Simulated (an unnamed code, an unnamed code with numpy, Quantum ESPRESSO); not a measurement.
# KCl: band edges in two programs, part 4 of 4

Aim: do two plane-wave programs agree on the gap, masses and deformation potentials of KCl?

Quantum ESPRESSO 7.5 and the unnamed code; DFT LDA, scalar-relativistic, plane waves, PseudoDojo stringent norm-conserving pseudopotentials (the session's first sound run).

So far, electron density-of-states mass at 300 K (m_e): step 5 (transport from the interpolated bands, Quantum ESPRESSO) 0.371.

**9. Bands over the whole zone, the unnamed code**

This step: DFT LDA, scalar-relativistic, plane waves, PAW (unnamed code).

Input file input.yaml:

```yaml
crystal:
  lattice:
    - [3.635377841, 0.0, 0.0]
    - [0.0, 3.635377841, 0.0]
    - [0.0, 0.0, 3.635377841]
  atoms:
    - { symbol: K, position: [0.0, 0.0, 0.0] }
    - { symbol: Cl, position: [0.5, 0.5, 0.5] }
kpoints:
  mp_grid: { grid: [6, 6, 6] }
  band_path:
    path:
      - [[0.0, 0.0, 0.0], [0.0, 0.5, 0.0], [0.5, 0.5, 0.0], [0.0, 0.0, 0.0], [0.5, 0.5, 0.5], [0.0, 0.5, 0.0]]
      - [[0.5, 0.5, 0.5], [0.5, 0.5, 0.0]]
    npoints: 8
hamiltonian:
  xc: lda
scf:
  occupations: { method: gaussian, width: 0.01 }
  n_extra_bands: 8
output:
  eigenvalues: true
  boltztrap: { nscf_kmesh: [18, 18, 18] }
checkpoint:
  read: start.run
  write: ck
  compress: false
  write_wavefunctions: false
  write_every: 100000
```

Command:

```sh
> dft run input.yaml --threads 4 --pin off --max-ram 9216MiB --backend cpu --events-out ev --progress --plain --runs-dir out
```

Numbers of over 12 decimals in the logs are rounded to 6 here.

The log of the run:

```text
scf.n_extra_bands = 8 over 8 filled bands (N_el = 16.0): the run solves 16 bands
Engine: dft, aarch64-unknown-linux-gnu
Pseudopotentials: kind: paw
Pseudopotential: K, paw, valence charge 9, recommended cutoff 420 eV (normal), K.paw
Pseudopotential: Cl, paw, valence charge 7, recommended cutoff 420 eV (normal), Cl.paw
Functional definition: SPW92
  exchange = slater_x
  correlation = pw_c
Crystal: 2 atoms, lattice volume = 48.045 Å³
[...]
--- Band table (eV; the first three rows and the last of 20) ---
  k-point 0: bands = [... 4 lower, -7.7450, 3.0593, 3.0593, 3.0593, 8.4213, 9.3230, 9.3230, 14.1065, ... 4 higher]
  k-point 1: bands = [... 4 lower, -7.7051, 2.4023, 3.0422, 3.0422, 9.1200, 9.5822, 10.0744, 14.0136, ... 4 higher]
  k-point 2: bands = [... 4 lower, -7.6043, 1.3914, 3.0056, 3.0056, 10.3013, 10.4908, 11.5623, 13.9904, ... 4 higher]
  k-point 19: bands = [... 4 lower, -8.0308, 1.4842, 1.4842, 1.4842, 12.2335, 12.2335, 12.2335, 13.6806, ... 4 higher]
[key lines of the parts left out:]
SCF converged after 3 iterations
Free energy (F): -2544.230916 eV
Fermi energy:    5.859619 eV
```

It took 1.4 s on 4 threads of Arm Neoverse V2, shared host; peak memory 0.33 GiB; 5 s of CPU time.

Numbers from this step:

- free energy: -2544.2309 eV
- energy per atom: -1272.1155 eV
- gap on the ground-state mesh: 5.123 eV
- direct gap on the ground-state mesh: 5.362 eV

Electronic bands along the path, in eV, zero at the Fermi level of the run; v1 is the highest filled band, c1 the lowest empty one:

| point | v3 | v2 | v1 | c1 | c2 | c3 | c4 |
| --- | --- | --- | --- | --- | --- | --- | --- |
| Γ | -2.80 | -2.80 | -2.80 | 2.56 | 3.46 | 3.46 | 8.25 |
| halfway | -4.00 | -2.83 | -2.83 | 3.91 | 4.04 | 4.97 | 8.11 |
| X | -4.89 | -2.87 | -2.87 | 5.08 | 5.59 | 6.29 | 7.23 |
| halfway | -4.49 | -3.53 | -2.72 | 4.34 | 5.15 | 6.91 | 7.06 |
| M | -4.05 | -4.05 | -2.56 | 3.31 | 4.60 | 6.22 | 6.22 |
| halfway | -3.97 | -3.55 | -2.78 | 4.46 | 4.59 | 5.84 | 7.08 |
| Γ | -2.80 | -2.80 | -2.80 | 2.56 | 3.46 | 3.46 | 8.25 |
| halfway | -3.71 | -3.62 | -3.62 | 5.60 | 5.68 | 5.68 | 6.47 |
| R | -4.38 | -4.38 | -4.38 | 6.37 | 6.37 | 6.37 | 7.82 |
| halfway | -4.34 | -3.71 | -3.39 | 5.07 | 5.52 | 5.85 | 7.38 |
| X | -4.89 | -2.87 | -2.87 | 5.08 | 5.59 | 6.29 | 7.23 |
| jump to R | -4.38 | -4.38 | -4.38 | 6.37 | 6.37 | 6.37 | 7.82 |
| halfway | -4.21 | -4.21 | -3.58 | 4.55 | 6.19 | 6.19 | 6.30 |
| M | -4.05 | -4.05 | -2.56 | 3.31 | 4.60 | 6.22 | 6.22 |

The electronic bands as a text plot (rows in eV, shown from -4.9 to 6.2 only):

```
    6.0 |     +             ++            ++++  +++++++++     +
    5.5 |    + +++++                    +++++    +  ++++++ +  +
    5.0 |   + +++++ +     ++  +       ++          +++ ++++  +  +
    4.6 |  + ++    +++++++  ++        ++                     +  +
    4.1 | + ++             +  ++     +                        +
    3.6 |+++         +  +++     ++++++                         +
    3.2 | ++          ++       +                                +
    2.7 |+                      +++++
    2.3 |
    1.8 |
    1.3 |
    0.9 |
    0.4 |
    0.0 |
   -0.5 |
   -1.0 |
   -1.4 |
   -1.9 |
   -2.4 |             **
   -2.8 |*************  *************                 ****     **
   -3.3 | *       **          **     ***            ****      *
   -3.7 |  *        **    *****       *****       ***       **
   -4.2 |   **       *******               **********     *******
   -4.7 |     *******                                *****
         Γ      X      M          Γ            R        X|R     M
```

The path shows an indirect gap of 5.12 eV (valence top at M, conduction bottom at Γ). The least direct gap is 5.36 eV.

**10. Effective masses, the unnamed code**

input.yaml, the sections that differ from step 9:

```yaml
kpoints:
  mp_grid: { grid: [6, 6, 6] }
output:
  eigenvalues: true
  eigenstates:
    kpoints:
      - [0.0, 0.0, 0.0]
      - [0.004628707, 0.0, 0.0]
      - [0.0, 0.004628707, 0.0]
      - [0.0, 0.0, 0.004628707]
      - [0.00327299, 0.00327299, 0.0]
      - [0.00327299, -0.00327299, 0.0]
      - [0.00327299, 0.0, 0.00327299]
      - [0.00327299, 0.0, -0.00327299]
      [... 204 more points cut here ...]
# crystal, hamiltonian, scf, checkpoint: as in step 9
```

The log of the run:

```text
[...]
Crystal: 2 atoms, lattice volume = 48.045 Å³
Basis set: ecut = 420 eV, 925 PW (Γ)
Bands: 16, of which v1, the nominal top of the filled ones, is band 8 counted from 1 (7 counted from 0)
Symmetry: 48 space group operations
[...]
k-points: 20 of 216
[...]
--- Band table (eV; the first three rows and the last of 20) ---
  k-point 0: bands = [... 4 lower, -7.7450, 3.0593, 3.0593, 3.0593, 8.4213, 9.3230, 9.3230, 14.1065, ... 4 higher]
  k-point 1: bands = [... 4 lower, -7.7051, 2.4023, 3.0422, 3.0422, 9.1200, 9.5822, 10.0744, 14.0136, ... 4 higher]
  k-point 2: bands = [... 4 lower, -7.6043, 1.3914, 3.0056, 3.0056, 10.3013, 10.4908, 11.5623, 13.9904, ... 4 higher]
  k-point 19: bands = [... 4 lower, -8.0308, 1.4842, 1.4842, 1.4842, 12.2335, 12.2335, 12.2335, 13.6806, ... 4 higher]
[key lines of the parts left out:]
SCF converged after 3 iterations
Free energy (F): -2544.230916 eV
Fermi energy:    5.859619 eV
```

It took 1.3 s on 4 threads; peak memory 0.33 GiB; 4.8 s of CPU time.

Numbers from this step:

| Quantity | Value |
| --- | --- |
| gap | 5.123 eV |
| least direct gap at the extrema | 5.362 eV |

Principal masses from central differences at 0.008 and 0.03 1/Å; none where several bands meet, where no mass tensor could be fitted or where the gap at the point is too small for a parabola. Band extrema:

| band | point | k1 | k2 | k3 | valleys in the zone | degeneracy | E - E_VBM (eV) | direct gap there (eV) | m1 (m_e) | m2 (m_e) | m3 (m_e) | DOS mass of one valley (m_e) | conductivity mass (m_e) | non-parabolicity (1/eV) |
| --- | --- | --- | --- | --- | --- | --- | --- | --- | --- | --- | --- | --- | --- | --- |
| conduction | Γ | 0 | 0 | 0 | 1 | 1 | 5.123 | 5.362 | 0.368 | 0.368 | 0.368 | 0.368 | 0.368 | - |
| conduction | M | 0 | -0.5 | -0.5 | 3 | 1 | 5.875 | 5.875 | 0.525 | 0.578 | 0.578 | 0.56 | 0.559 | - |
| valence | M | 0 | -0.5 | -0.5 | 3 | 1 | 0 | 5.875 | 0.478 | 3.41 | 3.41 | 1.77 | 1.12 | - |
| valence | Γ | 0 | 0 | 0 | 1 | 3 | -0.2386 | 5.362 | - | - | - | - | - | - |

Cartesian directions of the cell. Directional masses, by row:

| band | point | branch from the edge | offset from the edge (eV) | m along 100 (m_e) | m along 010 (m_e) | m along 001 (m_e) | m along 110 (m_e) | m along 101 (m_e) | m along 011 (m_e) | m along 111 (m_e) |
| --- | --- | --- | --- | --- | --- | --- | --- | --- | --- | --- |
| conduction | Γ | 1 | 0 | 0.368 | 0.368 | 0.368 | 0.368 | 0.368 | 0.368 | 0.368 |
| conduction | M | 1 | 0 | 0.525 | 0.578 | 0.578 | 0.55 | 0.55 | 0.578 | 0.559 |
| valence | M | 1 | 0 | 0.478 | 3.41 | 3.41 | 0.84 | 0.84 | 3.41 | 1.12 |
| valence | Γ | 1 | 0 | 17.3 | 17.3 | 17.3 | 17.3 | 17.3 | 17.3 | 1.74 |
| valence | Γ | 2 | 0 | 17.3 | 17.3 | 17.3 | 1.2 | 1.2 | 1.2 | 1.74 |
| valence | Γ | 3 | 0 | 0.386 | 0.386 | 0.386 | 0.552 | 0.552 | 0.552 | 0.646 |

The refined gap is 5.123 eV, within a few meV of the value on the ground-state mesh.

**11. Transport from the interpolated bands, the unnamed code**

This step: DFT LDA, scalar-relativistic, plane waves, PAW (unnamed code with numpy post-processing).

Numbers from this step:

* gap used: 5.123 eV

Mean of the diagonal. Table of Seebeck coefficient by n-type doping:

| n-type doping (cm^-3) | 300 K (μV/K) | 600 K (μV/K) | 900 K (μV/K) |
| --- | --- | --- | --- |
| 1.0e17 | -563 | -655 | -710 |
| 1.0e18 | -366 | -457 | -512 |
| 3.0e18 | -274 | -363 | -417 |
| 1.0e19 | -179 | -263 | -316 |
| 3.0e19 | -107 | -178 | -226 |
| 1.0e20 | -53.1 | -100 | -139 |
| 3.0e20 | -26.6 | -53 | -80 |
| 1.0e21 | -22.1 | -44.6 | -68.7 |

Mean of the diagonal. Table of Seebeck coefficient by p-type doping:

| p-type doping (cm^-3) | 300 K (μV/K) | 600 K (μV/K) | 900 K (μV/K) |
| --- | --- | --- | --- |
| 1.0e17 | 873 | 992 | 1064 |
| 1.0e18 | 675 | 793 | 865 |
| 3.0e18 | 580 | 699 | 771 |
| 1.0e19 | 477 | 595 | 667 |
| 3.0e19 | 383 | 501 | 572 |
| 1.0e20 | 283 | 399 | 469 |
| 3.0e20 | 197 | 308 | 377 |
| 1.0e21 | 120 | 218 | 279 |

Settings: bands on 18×18×18 points, 1452 star functions (5 a point), sums on 105×105×105; no shift of the gap.

The thermal density-of-states mass of electrons, 0.37 mₑ, agrees with 0.37 mₑ from the curvature and the valley count.

**12. Deformation potentials, the unnamed code**

Numbers from this step:

```
conduction volume potential             : -4.136 eV, from the deepest semicore band
valence volume potential                : 1.218 eV, from the deepest semicore band
C11                                     : 63.6 GPa
C44                                     : 11.4 GPa
volume deformation potential of the gap : -5.354 eV, dE_gap/dlnV
```

Central differences at +-0.005; hydro per unit volume strain; trig: xy = yz = xz; mean over a degenerate set; potential at the nuclei: smooth potential under a Gaussian of 0.2 Å, mean over atoms; neither reference gives absolute potentials. Deformation, by row:

| strain | band | point | kx (Å⁻¹) | ky (Å⁻¹) | kz (Å⁻¹) | dE/d(strain), from the electrostatic potential at the nuclei (eV) | the same from the deepest semicore band (eV) | lowest branch less the mean (eV) | highest branch less the mean (eV) |
| --- | --- | --- | --- | --- | --- | --- | --- | --- | --- |
| hydro | conduction | Γ | 0 | 0 | 0 | -4.884 | -4.136 | - | - |
| hydro | valence | M | 0 | -0.864 | -0.864 | 0.47 | 1.218 | - | - |
| zz | conduction | Γ | 0 | 0 | 0 | -4.871 | -4.129 | - | - |
| zz | valence | M | 0 | -0.864 | -0.864 | 2.243 | 2.985 | - | - |
| zz | valence | M | -0.864 | -0.864 | 0 | -3.052 | -2.309 | - | - |
| trig | conduction | Γ | 0 | 0 | 0 | -0.003 | 0.006 | - | - |
| trig | valence | M | 0 | -0.864 | -0.864 | -0.012 | -0.003 | - | - |

One per cent more volume, by uniform scaling, moves the gap of 5.12 eV by -54 meV.

**13. Zone-centre phonons and dielectric response, the unnamed code**

The force constants come from the linear response of the density to a displacement.

This step: DFT LDA, scalar-relativistic, plane waves, PAW (unnamed code).

input.yaml, the sections that differ from step 10:

```yaml
scf:
  occupations: { method: fixed }
output:
  eigenvalues: true
phonons:
  method: dfpt
  dielectric: true
  rigid_motions: translations
# crystal, kpoints, hamiltonian: as in step 10
# checkpoint: removed
```

The log of the run:

```text
[...]
Crystal: 2 atoms, lattice volume = 48.045 Å³
Basis set: ecut = 420 eV, 925 PW (Γ), exchange–correlation on 50×50×50 points (8 copies of the dense FFT grid, shifted against one another)
Bands: 12, of which v1, the nominal top of the filled ones, is band 8 counted from 1 (7 counted from 0)
Symmetry: 48 space group operations
k-points: 40 of 216 (irreducible under 8 space group operations, time reversal used)
[...]
optical modes at Γ + LO–TO along q̂ = [1.0000, 0.0000, 0.0000]:
      ω (cm⁻¹)  modes    IR ((D/Å)²/amu)
[...]
optical modes at Γ + LO–TO along q̂ = [0.0000, 1.0000, 0.0000]:
      ω (cm⁻¹)  modes    IR ((D/Å)²/amu)
        136.34      2             3.4687
        214.09      1             1.7343
  optical modes at Γ + LO–TO along q̂ = [0.0000, 0.0000, 1.0000]:
      ω (cm⁻¹)  modes    IR ((D/Å)²/amu)
        136.34      2             3.4687
        214.09      1             1.7343
[key lines of the parts left out:]
SCF converged after 7 iterations
Free energy (F): -2544.230916 eV
Fermi energy:    3.297899 eV
```

Wall time 3.8 s (4 threads); peak memory 0.36 GiB.

This step gave:

| Property | Result |
| --- | --- |
| VBM k | -0.5, 0, -0.5 |
| CBM k | 0, 0, 0 |
| Γ frequencies | 0, 0, 0, 136.3, 136.3, 136.3 cm⁻¹ (negative: imaginary), no LO-TO term |
| point group | m-3m |

ε∞:

```
2.83 0.00 0.00
0.00 2.83 0.00
0.00 0.00 2.83
```

ε₀ (ions relaxed, fixed cell):

```
6.97 0.00 0.00
0.00 6.97 0.00
0.00 0.00 6.97
```

Born charge (rows field, columns displacement) (e), principal values of the symmetric part by kind of site:

| atom | atoms with these values | low | middle | high | mean |
| --- | --- | --- | --- | --- | --- |
| K1 | 1 | 1.18 | 1.18 | 1.18 | 1.18 |
| Cl2 | 1 | -1.18 | -1.18 | -1.18 | -1.18 |

In full for K1:

```
1.18 0.00 0.00
0.00 1.18 0.00
0.00 0.00 1.18
```

The ions raise the dielectric constant from 2.83 to 6.97, as means over the axes. At Γ itself the modes leave out the LO-TO term; with it the longitudinal polar modes lie above their transverse partners.

**14. Outcome**

```
gap                                     : 5.13 (Quantum ESPRESSO), 5.12 (unnamed code) eV
electron conductivity mass              : 0.368 (Quantum ESPRESSO), 0.368 (unnamed code) mₑ
Seebeck, n-type 1e19 cm⁻³, 300 K        : -179 (Quantum ESPRESSO), -179 (unnamed code) µV/K
Seebeck, p-type 1e19 cm⁻³, 300 K        : 477 (Quantum ESPRESSO), 477 (unnamed code) µV/K
volume deformation potential of the gap : -5.36 (Quantum ESPRESSO), -5.35 (unnamed code) eV
pressure coefficient of the gap         : 183 (Quantum ESPRESSO), 183 (unnamed code) meV/GPa
bulk modulus                            : 29.2 (Quantum ESPRESSO), 29.2 (unnamed code) GPa
C44                                     : 11.6 (Quantum ESPRESSO), 11.4 (unnamed code) GPa
ε∞                                      : 2.84 (Quantum ESPRESSO), 2.83 (unnamed code)
static dielectric constant              : 7.02 (Quantum ESPRESSO), 6.97 (unnamed code)
```

What this shows: The gaps differ by 2 meV. Among the quantities of the table that exceed 0.2 in their units, and the masses, the largest relative difference is in the C44 (1.7 %), and the median over these 10 is 0.1 %. The programs use different potentials, which explains part of the differences. Potentials of a single edge depend on each program's reference level, so only differences of edges are ranked here. The runs shown took CPU time: 23 s in the unnamed code, on shared hosts. The structure was relaxed in Quantum ESPRESSO beforehand. The strained runs behind the potentials are not shown. Semilocal functionals usually give gaps that are too small, and light masses that are too light along with them.

[Launcher and loader lines and one remark on files are left out of these logs.]

[Logs are printed without paths, hosts, clocks, repeated set-up lines and the standing remarks that a program may print on its own settings, such as how far it seeks lower states.]

[Hosts, paths, dates, database ids (printed as entryN), source tags and the programs' standing remarks are cut or masked in the printed files.]
